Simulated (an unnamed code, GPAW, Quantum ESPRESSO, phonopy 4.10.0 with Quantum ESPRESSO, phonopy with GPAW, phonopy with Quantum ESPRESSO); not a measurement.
## SiC (Moissanite 3C): frozen phonons in the unit cell

Is this structure of SiC (Moissanite 3C) stable at the zone centre, and do the programs agree?

Program: Quantum ESPRESSO 7.5. Level of theory: DFT PBE, scalar-relativistic, plane waves, SSSP efficiency pseudopotentials (first level). Results are calculated unless marked as measured.

**1. Starting point**

The structure is cubic, space group F-43m (No. 216). Conventional cell: a = 4.358 Å, b = 4.358 Å, c = 4.358 Å, α = 90.00°, β = 90.00°, γ = 90.00°. Si has 4 C at 1.89 Å nearest. Nearest to C lie 4 Si at 1.89 Å. Farther neighbours are not listed.

**2. A probe with smearing**

A cheap run with smearing and empty bands tells whether the crystal has a gap, which sets the smearing width and the k meshes later on.

This step: DFT PBE, scalar-relativistic, plane waves, PAW (unnamed code).

input.yaml

```yaml
crystal:
  lattice:
    - [0.0, 2.179, 2.179]
    - [2.179, 0.0, 2.179]
    - [2.179, 2.179, 0.0]
  atoms:
    - { symbol: Si, position: [0.0, 0.0, 0.0] }
    - { symbol: C, position: [0.25, 0.25, 0.25] }
kpoints:
  mp_grid: { grid: [8, 8, 8] }
hamiltonian:
  xc: pbe
scf:
  occupations: { method: gaussian, width: 0.1 }
output:
  forces: true
  stress: true
  eigenvalues: true
```

Command:

```console
> dft run input.yaml --threads 2 --pin off --max-ram 5120MiB --backend cpu --events-out ev --progress --plain --runs-dir out
```

Numbers of over 12 decimals in the logs are rounded to 6 here.

The program printed:

```text
Engine: dft, aarch64-unknown-linux-gnu
Pseudopotentials: kind: paw
Pseudopotential: Si, paw, valence charge 4, recommended cutoff 420 eV (normal), Si.paw
Pseudopotential: C, paw, valence charge 4, recommended cutoff 420 eV (normal), C.paw
Functional definition: PBE
  parameter kappa = 0.804
  parameter beta = 0.066725
  exchange = pbe_x(kappa = kappa, mu = beta*pi^2/3)
  correlation = pbe_c(beta = beta)
Crystal: 2 atoms, lattice volume = 20.692 Å³
Basis set: ecut = 420 eV, 411 PW (Γ), exchange–correlation on 48×48×48 points (8 copies of the dense FFT grid, shifted against one another)
Bands: 8, of which v1, the nominal top of the filled ones, is band 4 counted from 1 (3 counted from 0)
Symmetry: 24 space group operations
Space group: F-43m (ITA 216), of the structure as read, at distance tolerance 2.7e-5 Å
k-points: 29 of 512 (time reversal used)
Non-local potential: Si, projectors of the file, l = 0: 2, l = 1: 2, l = 2: 2
[...]
E_aug_tail   = 0.000011  (compensation charges beyond the density's cutoff)
  E_ewald      = -284.783780
  E_smearing   = -0.000000  (= −TS)
  E_closure    = 0.000000  (closes the sum)
  Σ components = -887.155857   (vs F -887.155857, Δ=0.00e0)
--- Forces (eV/Å), atoms counted from 1 ---
  atom   1  Si     0.00000000    -0.00000000     0.00000000
  atom   2  C     -0.00000000     0.00000000     0.00000000
  max |Σ_I F_I| component: 1.85e-16 eV/Å
--- Stress (GPa, compression-positive) ---
        3.269509      -0.000000      -0.000000
       -0.000000       3.269509       0.000000
        0.000000       0.000000       3.269509
  P = ⅓ Tr σ = 3.2695 GPa (32.695 kbar)
--- Band table (eV; the first three rows and the last of 29) ---
  k-point 0: bands = ["-5.9237", "9.4806", "9.4806", "9.4806", "15.6941", "16.7894", "16.7894", "16.7894"]
  k-point 1: bands = ["-5.6190", "7.9968", "9.2799", "9.2799", "15.9420", "17.1402", "17.1402", "17.3076"]
  k-point 2: bands = ["-4.7280", "5.1884", "8.8748", "8.8748", "15.4634", "17.3890", "17.3890", "18.8225"]
  k-point 28: bands = ["-0.6739", "2.4574", "4.4934", "4.7956", "14.6883", "18.9174", "18.9356", "19.2514"]
[key lines of the parts left out:]
SCF converged after 6 iterations
Free energy (F): -887.155857 eV
Fermi energy:    10.159922 eV
```

Wall time 0.48 s (2 threads of Arm Neoverse V1, shared host); peak memory 0.25 GiB; 0.83 s of CPU time.

Worked out from the results:

```
pressure          : 3.270 GPa
gap on the k-mesh : 1.359 eV
volume per atom   : 10.35 Å³
```

A gap of 1.4 eV opens on this mesh, so the crystal is taken as an insulator; the start stands at 3.3 GPa.

**3. Relaxing the cell, Quantum ESPRESSO PBE**

A level has its own equilibrium cell, which is sought here; levels that aren't relaxed below take the first one's cell. Plane waves with SSSP efficiency potentials: the basis doesn't move with the atoms and converges with the cutoff.

This step: DFT PBE, scalar-relativistic, plane waves, SSSP efficiency pseudopotentials (Quantum ESPRESSO 7.5).

relax.py

```python
import os
import numpy as np
from ase.io import read, write
from ase.calculators.espresso import Espresso, EspressoProfile
from ase.constraints import FixSymmetry
from ase.optimize import BFGS
from ase.filters import FrechetCellFilter

def calculator(label):
    return Espresso(profile=EspressoProfile(command='mpirun -n 2 pw.x -nk 2', pseudo_dir=os.path.abspath('pseudo')), directory=label,
                    pseudopotentials={'Si': 'Si.upf', 'C': 'C.upf'}, kpts=(10, 10, 10),
                    input_data=dict(ecutwfc=60.0, ecutrho=480.0, occupations='smearing', smearing='gaussian', degauss=0.002, conv_thr=1e-10,
                                    mixing_beta=0.7, electron_maxstep=200, tprnfor=True, tstress=True))

atoms = read('POSCAR')
atoms.set_constraint(FixSymmetry(atoms, symprec=1e-3))
atoms.calc = calculator('relax')
opt = BFGS(FrechetCellFilter(atoms), trajectory='relax.traj')
if not opt.run(fmax=0.002, steps=80):
    raise RuntimeError('relaxation not converged')
print('cell', atoms.cell.cellpar().round(4), 'volume per atom', round(atoms.get_volume() / len(atoms), 4))
```

POSCAR

```
Si C 
 1.0000000000000000
     0.0000000000000000    2.1789999999999998    2.1789999999999998
     2.1789999999999998    0.0000000000000000    2.1789999999999998
     2.1789999999999998    2.1789999999999998    0.0000000000000000
 Si  C  
   1   1
Direct
  0.0000000000000000  0.0000000000000000 -0.0000000000000000
  0.2500000000000000  0.2500000000000000  0.2500000000000000
```

Command:

```console
> python relax.py
```

The program printed:

```text
[clock times left out]
Step          Energy          fmax
BFGS:    0     -406.716259        0.222985
BFGS:    1     -406.718128        0.154424
BFGS:    2     -406.719928        0.002258
BFGS:    3     -406.719930        0.000029
cell [ 3.0977  3.0977  3.0977 60.     60.     60.    ] volume per atom 10.5097
```

Step by step:

| step | energy less that of the first step (eV) | volume (Å³) |
| --- | --- | --- |
| 1 | 0.0000 | 20.69 |
| 2 | -0.0019 | 20.79 |
| 3 | -0.0037 | 21.02 |
| 4 | -0.0037 | 21.02 |

```csv
"conventional cell, symmetrised",before,after,change
a (Å),4.358,4.381,+0.5 %
b (Å),4.358,4.381,+0.5 %
c (Å),4.358,4.381,+0.5 %
volume (Å³/atom),10.35,10.51,+1.6 %
```

Final coordinates:

```
Si C
1.0
     0.00000    2.19043    2.19043
     2.19043    0.00000    2.19043
     2.19043    2.19043    0.00000
Si C
1 1
Direct
  0.00000 0.00000 0.00000
  0.25000 0.25000 0.25000
```

Worked out from the results:

- volume per atom: 10.51 Å³

The free energy falls by 1.8 meV an atom, and the optimiser's largest gradient, the cell's included, ends at 2.9e-5 eV/Å.

**4. Forces on displaced atoms, Quantum ESPRESSO PBE (own cell)**

At the zone centre all cells move alike, so single atoms of the unit cell are moved, by 0.01 Å along the few directions that symmetry leaves unlike.

forces.py

```python
import os
import numpy as np
from ase.io import read, write
from ase.calculators.espresso import Espresso, EspressoProfile
from glob import glob

def calculator(label):
    return Espresso(profile=EspressoProfile(command='mpirun -n 2 pw.x -nk 2', pseudo_dir=os.path.abspath('pseudo')), directory=label,
                    pseudopotentials={'Si': 'Si.upf', 'C': 'C.upf'}, kpts=(10, 10, 10),
                    input_data=dict(ecutwfc=60.0, ecutrho=480.0, occupations='smearing', smearing='gaussian', degauss=0.002, conv_thr=1e-10,
                                    mixing_beta=0.7, electron_maxstep=200, tprnfor=True, tstress=False))

forces = []
for name in sorted(glob('POSCAR-*')):
    atoms = read(name, format='vasp')
    atoms.calc = calculator(name.replace('POSCAR', 'disp'))
    forces.append(atoms.get_forces())
    print(name, 'energy', round(atoms.get_potential_energy(), 6), 'eV  largest force', round(float(abs(forces[-1]).max()), 5), 'eV/A', flush=True)
np.save('forces.npy', np.array(forces))
```

POSCAR

```
Si C 
 1.0000000000000000
     0.0000000000000000    2.1904336000000018    2.1904336000000000
     2.1904335999999995    0.0000000000000000    2.1904335999999995
     2.1904335999999995    2.1904336000000013    0.0000000000000000
 Si  C  
   1   1
Direct
  0.0000000000000000  0.0000000000000000 -0.0000000000000000
  0.2499999999999999  0.2500000000000000  0.2500000000000000
```

displace.py

```python
import phonopy
from phonopy.interface.calculator import read_crystal_structure, write_supercells_with_displacements

cell, info = read_crystal_structure('POSCAR', interface_mode='vasp')
ph = phonopy.Phonopy(cell, supercell_matrix=[1, 1, 1], primitive_matrix='P')
ph.generate_displacements(distance=0.01)
write_supercells_with_displacements('vasp', ph.supercell, ph.supercells_with_displacements)
ph.save('phonopy_disp.yaml')
print(len(ph.supercells_with_displacements), 'displaced supercells of', len(ph.supercell), 'atoms')
```

Command:

```console
> python displace.py
> python forces.py
```

The program printed:

```text
POSCAR-001 energy -406.718999 eV  largest force 0.13171 eV/A
POSCAR-002 energy -406.718999 eV  largest force 0.13171 eV/A
```

The largest force component is 0.13 eV/Å.

**5. Force constants by phonopy, Quantum ESPRESSO PBE (own cell)**

Forces over shifts give the constants, symmetry fills in the rest, and the drift of the forces is removed so that the acoustic modes vanish at Γ.

phonons.py

```python
import numpy as np
import phonopy

ph = phonopy.load('phonopy_disp.yaml', produce_fc=False, is_nac=False)
f = np.load('forces.npy')
ph.forces = f - f.mean(axis=1, keepdims=True)
ph.produce_force_constants()
ph.symmetrize_force_constants()
ph.run_qpoints([[0, 0, 0]])
print('THz', np.round(ph.qpoints.frequencies[0], 3))
ph.set_irreps([0, 0, 0], degeneracy_tolerance=0.05)
ph.show_irreps()
```

Command:

```console
> python phonons.py
```

The program printed:

```text
THz [-0.    -0.     0.    23.262 23.262 23.262]

-------------------------------
  Irreducible representations
-------------------------------
q-point: [0. 0. 0.]
Point group: -43m
Point group at q-point: -43m

Original rotation matrices:

     1         2         3         4         5         6
 --------  --------  --------  --------  --------  --------
  1  0  0   0  1  0   0  0  1  -1 -1 -1  -1 -1 -1   1  0  0
  0  1  0   0  0  1  -1 -1 -1   1  0  0   0  0  1  -1 -1 -1
  0  0  1  -1 -1 -1   1  0  0   0  1  0   0  1  0   0  0  1

     7         8         9        10        11        12
 --------  --------  --------  --------  --------  --------
  0  1  0   0  0  1  -1 -1 -1   1  0  0   0  1  0   0  0  1
  1  0  0   0  1  0   1  0  0   0  1  0   0  0  1  -1 -1 -1
 -1 -1 -1   1  0  0   0  0  1  -1 -1 -1   1  0  0   0  1  0

    13        14        15        16        17        18
 --------  --------  --------  --------  --------  --------
  1  0  0   0  1  0   0  0  1  -1 -1 -1   0  1  0   0  0  1
 -1 -1 -1   1  0  0   0  1  0   0  0  1  -1 -1 -1   1  0  0
  0  1  0   0  0  1  -1 -1 -1   1  0  0   0  0  1  -1 -1 -1

    19        20        21        22        23        24
 --------  --------  --------  --------  --------  --------
 -1 -1 -1   1  0  0   0  0  1  -1 -1 -1   1  0  0   0  1  0
  0  1  0   0  0  1   1  0  0   0  1  0   0  0  1  -1 -1 -1
  1  0  0   0  1  0   0  1  0   0  0  1  -1 -1 -1   1  0  0

Transformation matrix:

 0.000  0.500  0.500
-0.500 -0.500  0.000
 0.500  0.000  0.500

Rotation matrices after transformation matrix:

     E        S4        C2        S4        C2        sgd
 --------  --------  --------  --------  --------  --------
  1  0  0   0  1  0  -1  0  0   0 -1  0   1  0  0   0  1  0
  0  1  0  -1  0  0   0 -1  0   1  0  0   0 -1  0   1  0  0
  0  0  1   0  0 -1   0  0  1   0  0 -1   0  0 -1   0  0  1

    C2        sgd       C3        sgd       C3        S4
 --------  --------  --------  --------  --------  --------
 -1  0  0   0 -1  0   0  0  1   0  0 -1   0  0  1   0  0 -1
  0  1  0  -1  0  0   1  0  0   0  1  0  -1  0  0   0 -1  0
  0  0 -1   0  0  1   0  1  0  -1  0  0   0 -1  0   1  0  0

    C3        sgd       C3        S4        C3        S4
 --------  --------  --------  --------  --------  --------
  0  0 -1   0  0  1   0  0 -1   0  0  1   0  1  0  -1  0  0
  1  0  0   0  1  0  -1  0  0   0 -1  0   0  0  1   0  0 -1
  0 -1  0   1  0  0   0  1  0  -1  0  0   1  0  0   0  1  0

    C3        sgd       C3        sgd       C3        S4
 --------  --------  --------  --------  --------  --------
  0 -1  0   1  0  0   0 -1  0   1  0  0   0  1  0  -1  0  0
  0  0  1   0  0 -1   0  0 -1   0  0  1   0  0 -1   0  0  1
 -1  0  0   0 -1  0   1  0  0   0  1  0  -1  0  0   0 -1  0

Character table:

  1 (  -0.000): T2
    ( 3,   0.0) ( 1, 180.0) ( 1, 180.0) ( 1, 180.0) ( 1, 180.0) ( 1,   0.0)
    ( 1, 180.0) ( 1,   0.0) ( 0,   0.0) ( 1,   0.0) ( 0,   0.0) ( 1, 180.0)
    ( 0,   0.0) ( 1,   0.0) ( 0,   0.0) ( 1, 180.0) ( 0,   0.0) ( 1, 180.0)
    ( 0,   0.0) ( 1,   0.0) ( 0,   0.0) ( 1,   0.0) ( 0,   0.0) ( 1, 180.0)

  4 (  23.262): T2
    ( 3,   0.0) ( 1, 180.0) ( 1, 180.0) ( 1, 180.0) ( 1, 180.0) ( 1,   0.0)
    ( 1, 180.0) ( 1,   0.0) ( 0,   0.0) ( 1,   0.0) ( 0,   0.0) ( 1, 180.0)
    ( 0,   0.0) ( 1,   0.0) ( 0,   0.0) ( 1, 180.0) ( 0,   0.0) ( 1, 180.0)
    ( 0,   0.0) ( 1,   0.0) ( 0,   0.0) ( 1,   0.0) ( 0,   0.0) ( 1, 180.0)
```

Numbers from this step:

| Item | Value |
| --- | --- |
| highest optical zone-centre mode (no LO-TO term) | 775.9 cm⁻¹ |
| lowest optical zone-centre mode | 775.9 cm⁻¹ |

No LO-TO term; unit eigenvectors of the mass-weighted matrix. Modes at Γ, with each element's share of the kinetic energy:

```csv
mode,frequency (cm⁻¹),symmetry,Si %,C %
1,0.0,T2,70,30
2,0.0,T2,70,30
3,0.0,T2,70,30
4,775.9,T2,30,70
5,775.9,T2,30,70
6,775.9,T2,30,70
```

Displacements in mode 5 (775.9 cm⁻¹), the largest set to 1:
```
Si1  0.00 -0.43  0.00
C2   0.00  1.00  0.00
```

The lowest optical mode at Γ lies at 776 cm⁻¹.

**6. Forces on displaced atoms, GPAW PBE dzp**

Atomic orbitals (dzp) on a grid make a smaller and less complete basis than plane waves.

This step: DFT PBE, scalar-relativistic, numerical atomic orbitals (dzp), GPAW PAW setups (GPAW 26.7.0).

forces.py

```python
import os
import numpy as np
from ase.io import read, write
from gpaw import GPAW, FermiDirac
from glob import glob
from ase.parallel import parprint, world

def calculator(label):
    return GPAW(mode='lcao', basis='dzp', h=0.15, xc='PBE', kpts={'size': (10, 10, 10), 'gamma': True},
                occupations=FermiDirac(0.01), convergence={'density': 1e-7}, maxiter=200, txt=label + '.txt')

forces = []
for name in sorted(glob('POSCAR-*')):
    atoms = read(name, format='vasp')
    atoms.calc = calculator(name.replace('POSCAR', 'disp'))
    forces.append(atoms.get_forces())
    parprint(name, 'energy', round(atoms.get_potential_energy(), 6), 'eV  largest force', round(float(abs(forces[-1]).max()), 5), 'eV/A', flush=True)
if world.rank == 0:
    np.save('forces.npy', np.array(forces))
```

POSCAR is that of step 4.

displace.py is that of step 4.

Command:

```console
> python displace.py
> mpirun -n 2 gpaw python forces.py
```

The program printed:

```text
POSCAR-001 energy -14.615869 eV  largest force 0.13824 eV/A
POSCAR-002 energy -14.61597 eV  largest force 0.14146 eV/A
```

The largest force component is 0.14 eV/Å.

[end of part 1 of 2]

[Host names and launcher messages were left out of these logs when they were recorded.]

[Logs are printed without paths, hosts, clocks, repeated set-up lines and the standing remarks that a program may print on its own settings, such as how far it seeks lower states.]

[Hosts, paths, dates, database ids (printed as entryN), source tags and the programs' standing remarks are cut or masked in the printed files.]
